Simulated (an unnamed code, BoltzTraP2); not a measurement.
# Strain and the band edges of CdSe (Cadmoselite)

What does a small strain do to the gap and valleys of CdSe (Cadmoselite)?

Calculated with the unnamed code; DFT PBEsol, scalar-relativistic, plane waves, PAW.

The database entry behind the starting cell differs from later determinations by our own check (inner coordinate of an old entry), so it need not match the best structure at ambient conditions.

## (1) The structure

The structure is hexagonal, space group P6_3mc (No. 186). Conventional cell: a = 4.300 Å, b = 4.300 Å, c = 7.020 Å, α = 90.00°, β = 90.00°, γ = 120.00°. Nearest to Cd lie 4 Se at 2.61 to 2.70 Å. Nearest to Se lie 4 Cd at 2.61 to 2.70 Å. Farther neighbours and most contacts between anions are not listed.

## (2) The cell as tabulated

The cell keeps its given size, so that the results do not carry the functional's error in volume. The ions relax in it.

input.yaml

```yaml
crystal:
  lattice:
    - [4.3, 0.0, 0.0]
    - [-2.15, 3.723909, 0.0]
    - [0.0, 0.0, 7.02]
  atoms:
    - { symbol: Cd, position: [0.333333, 0.666667, 0.0] }
    - { symbol: Cd, position: [0.666667, 0.333333, 0.5] }
    - { symbol: Se, position: [0.333333, 0.666667, 0.385] }
    - { symbol: Se, position: [0.666667, 0.333333, 0.885] }
kpoints:
  mp_grid: { grid: [9, 9, 6] }
hamiltonian:
  xc: pbesol
scf:
  occupations: { method: gaussian, width: 0.02 }
output:
  forces: true
  stress: true
  eigenvalues: true
  populations: true
  write_density: true
  write_potential: true
  elf: true
  volumetric_format: npy
relax:
  adjacent_minimum: "off"
  f_tol: 0.001
  max_steps: 60
```

On the command line:

```console
dft run input.yaml --threads 4 --pin off --max-ram 9216MiB --backend cpu --events-out ev --progress --plain --runs-dir out
```

Numbers of over 12 decimals in the logs are rounded to 6 here.

The log of the run:

```text
[...]
atoms:
    - { symbol: Cd, position: [0.333333, 0.666667, 0.0046828] }
    - { symbol: Cd, position: [0.666667, 0.333333, 0.504683] }
    - { symbol: Se, position: [0.333333, 0.666667, 0.380317] }
    - { symbol: Se, position: [0.666667, 0.333333, 0.880317] }
--- Löwdin populations: 4 sites ---
  site symbol       q [e]
     0     Cd     18.7763
     1     Cd     18.7763
     2     Se     17.0249
     3     Se     17.0249
  spilling = 0.005521 (of n_electrons = 72.000000)
[key lines of the parts left out:]
SCF converged after 2 iterations
Free energy (F): -27218.816546 eV
Fermi energy:    7.631759 eV
P = ⅓ Tr σ = 0.0567 GPa (0.567 kbar)
```

The job ended after 23 s (4 threads of Arm Neoverse V2, shared host; peak memory 0.54 GiB).

The steps of the relaxation:

| step | energy less that of the first step (eV) | largest force component (eV/Å) |
| --- | --- | --- |
| 1 | 0.0000 | 0.2643 |
| 2 | -0.0182 | 0.0071 |
| 3 | -0.0182 | 0.0069 |
| 4 | -0.0182 | 0.0004 |
| 5 | -0.0182 | 0.0004 |

Forces are held to the 12 operations that the run works with; a distortion that breaks them can't arise in this run.

The atoms that moved most (Å):

| atom | dx | dy | dz | length |
| --- | --- | --- | --- | --- |
| Se3 | 0.000 | 0.000 | -0.033 | 0.033 |
| Cd2 | 0.000 | 0.000 | 0.033 | 0.033 |
| Cd1 | 0.000 | 0.000 | 0.033 | 0.033 |
| Se4 | 0.000 | 0.000 | -0.033 | 0.033 |

This step gave:

```yaml
free_energy: -27218.8165 eV
pressure: 0.05674 GPa
energy_per_atom: -6804.7041 eV
volume_per_atom: 28.10 Å³
vbm_k: 0, 0, 0
cbm_k: 0, 0, 0
gap_on_the_ground_state_mesh: 0.5405 eV
direct_gap_on_the_ground_state_mesh: 0.5405 eV
```

The relaxation ends 4.6 meV an atom lower, with a largest force component of 4.3e-4 eV/Å.

## (3) Curvature at the band edges

Central differences along 13 directions give the curvature at each extremum. Two step lengths are used, which the caption names.

input.yaml

```yaml
crystal:
  lattice:
    - [4.2999998636, 0.0, 0.0]
    - [-2.1499999318, 3.7239091181, 0.0]
    - [0.0, 0.0, 7.02]
  atoms:
    - { symbol: Cd, position: [0.3333333333, 0.6666666667, 0.0046827954] }
    - { symbol: Cd, position: [0.6666666667, 0.3333333333, 0.5046827954] }
    - { symbol: Se, position: [0.3333333333, 0.6666666667, 0.3803172046] }
    - { symbol: Se, position: [0.6666666667, 0.3333333333, 0.8803172046] }
kpoints:
  mp_grid: { grid: [9, 9, 6] }
hamiltonian:
  xc: pbesol
scf:
  occupations: { method: gaussian, width: 0.01 }
  n_extra_bands: 10
output:
  eigenvalues: true
  eigenstates:
    kpoints:
      - [0.0, 0.0, 0.0]
      - [0.00547493, -0.002737465, 0.0]
      - [0.0, 0.004741428, 0.0]
      - [0.0, 0.0, 0.008938142]
      - [0.00387136, 0.001417016, 0.0]
      - [0.00387136, -0.005288376, 0.0]
      - [0.00387136, -0.00193568, 0.006320221]
      - [0.00387136, -0.00193568, -0.006320221]
      [... 98 more points cut here ...]
checkpoint:
  read: start.run
  write: ck
  compress: false
  write_wavefunctions: false
  write_every: 100000
```

The log of the run:

```text
Warning: checkpoint.read: basis.xc_grid differs: saved 2, current 1 (points along each axis for each point of the dense box; where the key is left out runs that use forces, runs that use the stress, dielectric runs by a finite field, finite-displacement phonons, runs of phonons.displacement_patterns under a GGA or a meta-GGA, phonons by method: dfpt, dielectric runs by the response, runs on support functions, runs on [...]
[...]
--- Band table (eV; the first three rows and the last of 48) ---
  k-point 0: bands = [... 32 lower, 6.5878, 7.3079, 7.3612, 7.3612, 7.9018, 9.4669, 13.1577, 13.1577, ... 6 higher]
  k-point 1: bands = [... 32 lower, 6.6354, 6.6354, 7.3045, 7.3045, 8.5906, 9.5113, 13.1791, 13.1958, ... 6 higher]
  k-point 2: bands = [... 32 lower, 6.7682, 6.7682, 7.1537, 7.1537, 9.3157, 9.6141, 12.8802, 13.3237, ... 6 higher]
  k-point 47: bands = [... 32 lower, 4.8815, 4.8815, 6.2183, 6.2183, 11.0324, 11.0324, 13.0473, 13.0473, ... 6 higher]
[key lines of the parts left out:]
SCF converged after 2 iterations
Free energy (F): -27218.816556 eV
Fermi energy:    7.631570 eV
```

It took 13 s on 4 threads; peak memory 0.57 GiB.

This step gave:

```yaml
free_energy: -27218.8166 eV
gap: 0.5405 eV
least_direct_gap_at_the_extrema: 0.5405 eV
```

Principal masses from central differences at 0.008 and 0.03 1/Å; none where several bands meet, where no mass tensor could be fitted or where the gap at the point is too small for a parabola. Band extrema:

```
      band  point  k1  k2  k3  valleys in the zone  degeneracy  E - E_VBM (eV)  direct gap there (eV)  m1 (m_e)  m2 (m_e)  m3 (m_e)  DOS mass of one valley (m_e)  conductivity mass (m_e)  non-parabolicity (1/eV)
conduction      Γ   0   0   0                    1           1          0.5405                 0.5405    0.0535    0.0552    0.0552                        0.0546                   0.0546                      1.7
   valence      Γ   0   0   0                    1           2               0                 0.5405         -         -         -                             -                        -                        -
```

The refined gap is 0.540 eV, within a few meV of the value on the ground-state mesh.

## (4) Strained cell: uniform, +0.5 %

Uniform scaling of the cell gives the volume potentials and the stiffness against it.

The cell differs from the one that the last finished run ended in (a 4.300 → 4.321 Å, b 4.300 → 4.321 Å, c 7.020 → 7.055 Å).

input.yaml

```yaml
crystal:
  lattice:
    - [4.3214998629, 0.0, 0.0]
    - [-2.1607499315, 3.7425286637, 0.0]
    - [0.0, 0.0, 7.0551]
  atoms:
    - { symbol: Cd, position: [0.3333333333, 0.6666666667, 0.0046827954] }
    - { symbol: Cd, position: [0.6666666667, 0.3333333333, 0.5046827954] }
    - { symbol: Se, position: [0.3333333333, 0.6666666667, 0.3803172046] }
    - { symbol: Se, position: [0.6666666667, 0.3333333333, 0.8803172046] }
kpoints:
  mp_grid: { grid: [9, 9, 4] }
hamiltonian:
  xc: pbesol
scf:
  occupations: { method: gaussian, width: 0.01 }
  n_extra_bands: 8
output:
  forces: true
  stress: true
  eigenvalues: true
  eigenstates: { kpoints: [[0.0, 0.0, 0.0], [0.0, 0.0, 0.0]] }
  write_potential: true
  volumetric_format: npy
relax:
  adjacent_minimum: "off"
  f_tol: 0.002
  max_steps: 30
```

The log of the run:

```text
[...]
Crystal: 4 atoms, lattice volume = 114.105 Å³
Basis set: ecut = 420 eV, 2249 PW (Γ), exchange–correlation on 60×60×96 points (8 copies of the dense FFT grid, shifted against one another)
Bands: 44, of which v1, the nominal top of the filled ones, is band 36 counted from 1 (35 counted from 0)
Symmetry: 12 space group operations
[...]
--- Relaxed structure (2 steps of the walk, 2 accepted, 0 SCFs on fresh bases) ---
  F+E_penalty+E_count = -27218.81265339 eV   max|allowed force component| = 1.805e-3 eV/Å
  atoms:
    - { symbol: Cd, position: [0.333333, 0.666667, 0.0046828] }
    - { symbol: Cd, position: [0.666667, 0.333333, 0.504683] }
    - { symbol: Se, position: [0.333333, 0.666667, 0.380317] }
    - { symbol: Se, position: [0.666667, 0.333333, 0.880317] }
[key lines of the parts left out:]
SCF converged after 3 iterations
Free energy (F): -27218.812653 eV
Fermi energy:    7.401922 eV
P = ⅓ Tr σ = -0.6974 GPa (-6.974 kbar)
```

Wall time 8.3 s (4 threads); peak memory 0.49 GiB.

Hardly anything moved in the relaxation; the energy changed by under 0.2 meV an atom.

From the run's Fermi level; bands 1 to 36 are filled. Levels at the listed points:

| k1 | k2 | k3 | band 34 (eV) | band 35 (eV) | band 36 (eV) | band 37 (eV) | band 38 (eV) | band 39 (eV) |
| --- | --- | --- | --- | --- | --- | --- | --- | --- |
| 0 | 0 | 0 | -0.3058 | -0.2548 | -0.2548 | 0.2547 | 1.836 | 5.541 |
| 0 | 0 | 0 | -0.3058 | -0.2548 | -0.2548 | 0.2547 | 1.836 | 5.541 |

The pressure is -0.70 GPa.

## (5) Strained cell: uniform, -0.5 %

The same strain reversed: the difference of the two runs gives the linear term.

The cell differs from the one that the last finished run ended in (a 4.321 → 4.278 Å, b 4.321 → 4.278 Å, c 7.055 → 6.985 Å).

input.yaml, as its differences from that of step 4:

```diff
@@ -2,5 +2,5 @@
   lattice:
-    - [4.3214998629, 0.0, 0.0]
-    - [-2.1607499315, 3.7425286637, 0.0]
-    - [0.0, 0.0, 7.0551]
+    - [4.2784998643, 0.0, 0.0]
+    - [-2.1392499321, 3.7052895725, 0.0]
+    - [0.0, 0.0, 6.9849]
   atoms:
```

The log of the run:

```text
[...]
Crystal: 4 atoms, lattice volume = 110.732 Å³
Basis set: ecut = 420 eV, 2177 PW (Γ), exchange–correlation on 60×60×96 points (8 copies of the dense FFT grid, shifted against one another)
Bands: 44, of which v1, the nominal top of the filled ones, is band 36 counted from 1 (35 counted from 0)
Symmetry: 12 space group operations
[...]
--- Relaxed structure (2 steps of the walk, 2 accepted, 0 SCFs on fresh bases) ---
  F+E_penalty+E_count = -27218.81133357 eV   max|allowed force component| = 1.283e-3 eV/Å
  atoms:
    - { symbol: Cd, position: [0.333333, 0.666667, 0.0046828] }
    - { symbol: Cd, position: [0.666667, 0.333333, 0.5046827954] }
    - { symbol: Se, position: [0.333333, 0.666667, 0.380317] }
    - { symbol: Se, position: [0.666667, 0.333333, 0.880317] }
[key lines of the parts left out:]
SCF converged after 3 iterations
Free energy (F): -27218.811334 eV
Fermi energy:    7.866514 eV
P = ⅓ Tr σ = 0.8671 GPa (8.671 kbar)
```

Run time: 7.6 s. Hardware: 4 threads; peak memory 0.48 GiB; 29 s of CPU time.

No atom moved by 0.005 Å in the relaxation.

From the run's Fermi level; bands 1 to 36 are filled. Levels at the listed points:

```
k1  k2  k3  band 34 (eV)  band 35 (eV)  band 36 (eV)  band 37 (eV)  band 38 (eV)  band 39 (eV)
 0   0   0       -0.3412       -0.2859       -0.2859        0.2858         1.834          5.51
 0   0   0       -0.3412       -0.2859       -0.2859        0.2858         1.834          5.51
```

The pressure is 0.87 GPa.

## (6) Strained cell: along x, +0.5 %

A stretch along x gives the potentials and stresses for that axis.

The cell differs from the one that the last finished run ended in (a 4.278 → 4.321 Å, b 4.278 → 4.305 Å, c 6.985 → 7.020 Å).

input.yaml, as its differences from that of step 5:

```diff
@@ -2,5 +2,5 @@
   lattice:
-    - [4.2784998643, 0.0, 0.0]
-    - [-2.1392499321, 3.7052895725, 0.0]
-    - [0.0, 0.0, 6.9849]
+    - [4.3214998629, 0.0, 0.0]
+    - [-2.1607499315, 3.7239091181, 0.0]
+    - [0.0, 0.0, 7.02]
   atoms:
```

The log of the run:

```text
[...]
Crystal: 4 atoms, lattice volume = 112.972 Å³
Basis set: ecut = 420 eV, 2209 PW (Γ), exchange–correlation on 60×60×96 points (8 copies of the dense FFT grid, shifted against one another)
Bands: 44, of which v1, the nominal top of the filled ones, is band 36 counted from 1 (35 counted from 0)
Symmetry: 4 space group operations
[...]
--- Relaxed structure (3 steps of the walk, 3 accepted, 0 SCFs on fresh bases) ---
  F+E_penalty+E_count = -27218.81566100 eV   max|allowed force component| = 2.463e-4 eV/Å
  atoms:
    - { symbol: Cd, position: [0.333507, 0.667015, 0.00440379] }
    - { symbol: Cd, position: [0.666493, 0.332985, 0.504404] }
    - { symbol: Se, position: [0.332446, 0.664892, 0.380596] }
    - { symbol: Se, position: [0.667554, 0.335108, 0.880596] }
[key lines of the parts left out:]
SCF converged after 4 iterations
Free energy (F): -27218.815661 eV
Fermi energy:    7.557567 eV
P = ⅓ Tr σ = -0.2008 GPa (-2.008 kbar)
```

Wall time 22 s (4 threads); peak memory 0.6 GiB; 87 s of CPU time.

The steps of the relaxation:

```csv
step,energy less that of the first step (eV),largest force component (eV/Å)
1,0.0000,0.0308
2,-0.0002,0.0043
3,-0.0002,0.0002
```

Forces are held to the 4 operations that the run works with; a distortion that breaks them can't arise in this run.

The relaxed structure:

```xyz
4
Lattice="4.3215 0.0000 0.0000 -2.1607 3.7239 0.0000 0.0000 0.0000 7.0200" Properties=species:S:1:pos:R:3 pbc="T T T"
Cd    0.0000    2.4839    0.0309
Cd    2.1607    1.2400    3.5409
Se    0.0000    2.4760    2.6718
Se    2.1607    1.2479    6.1818
```

From the run's Fermi level; bands 1 to 36 are filled. Levels at the listed points:

| k1 | k2 | k3 | band 34 (eV) | band 35 (eV) | band 36 (eV) | band 37 (eV) | band 38 (eV) | band 39 (eV) |
| --- | --- | --- | --- | --- | --- | --- | --- | --- |
| 0 | 0 | 0 | -0.3138 | -0.2803 | -0.263 | 0.263 | 1.815 | 5.496 |
| 0 | 0 | 0 | -0.3138 | -0.2803 | -0.263 | 0.263 | 1.815 | 5.496 |

## (7) Strained cell: along x, -0.5 %

The same strain reversed: the difference of the two runs gives the linear term.

The cell differs from the one that the last finished run ended in (a 4.321 → 4.278 Å, b 4.305 → 4.295 Å, γ 120.1 → 119.9°).

input.yaml, as its differences from that of step 6:

```diff
@@ -2,4 +2,4 @@
   lattice:
-    - [4.3214998629, 0.0, 0.0]
-    - [-2.1607499315, 3.7239091181, 0.0]
+    - [4.2784998643, 0.0, 0.0]
+    - [-2.1392499321, 3.7239091181, 0.0]
     - [0.0, 0.0, 7.02]
```

The log of the run:

```text
[...]
Crystal: 4 atoms, lattice volume = 111.848 Å³
Basis set: ecut = 420 eV, 2181 PW (Γ), exchange–correlation on 60×60×96 points (8 copies of the dense FFT grid, shifted against one another)
Bands: 44, of which v1, the nominal top of the filled ones, is band 36 counted from 1 (35 counted from 0)
Symmetry: 4 space group operations
[...]
--- Relaxed structure (3 steps of the walk, 3 accepted, 0 SCFs on fresh bases) ---
  F+E_penalty+E_count = -27218.81524982 eV   max|allowed force component| = 2.657e-4 eV/Å
  atoms:
    - { symbol: Cd, position: [0.333159, 0.666317, 0.00495945] }
    - { symbol: Cd, position: [0.666841, 0.333683, 0.504959] }
    - { symbol: Se, position: [0.334234, 0.668469, 0.380041] }
    - { symbol: Se, position: [0.665766, 0.331531, 0.880041] }
[key lines of the parts left out:]
SCF converged after 4 iterations
Free energy (F): -27218.815250 eV
Fermi energy:    7.715058 eV
P = ⅓ Tr σ = 0.3175 GPa (3.175 kbar)
```

Wall time 22 s (4 threads); peak memory 0.6 GiB; 87 s of CPU time.

Relaxation path:

| step | energy less that of the first step (eV) | largest force component (eV/Å) |
| --- | --- | --- |
| 1 | 0.0000 | 0.0325 |
| 2 | -0.0003 | 0.0041 |
| 3 | -0.0003 | 0.0003 |

Forces are held to the 4 operations that the run works with; a distortion that breaks them can't arise in this run.

The relaxed structure:

```
Cd Se
1.0
     4.27850    0.00000    0.00000
    -2.13925    3.72391    0.00000
     0.00000    0.00000    7.02000
Cd Se
2 2
Direct
  0.33316 0.66632 0.00496
  0.66684 0.33368 0.50496
  0.33423 0.66847 0.38004
  0.66577 0.33153 0.88004
```

From the run's Fermi level; bands 1 to 36 are filled. Levels at the listed points:

```csv
k1,k2,k3,band 34 (eV),band 35 (eV),band 36 (eV),band 37 (eV),band 38 (eV),band 39 (eV)
0,0,0,-0.3417,-0.2866,-0.2685,0.2685,1.847,5.504
0,0,0,-0.3417,-0.2866,-0.2685,0.2685,1.847,5.504
```

(Continued in part 2 of 2.)

[Launcher and loader lines and one remark on files are left out of these logs.]

[Logs are printed without paths, hosts, clocks, repeated set-up lines and the standing remarks that a program may print on its own settings, such as how far it seeks lower states.]

[Hosts, paths, dates, database ids (printed as entryN), source tags and the programs' standing remarks are cut or masked in the printed files.]
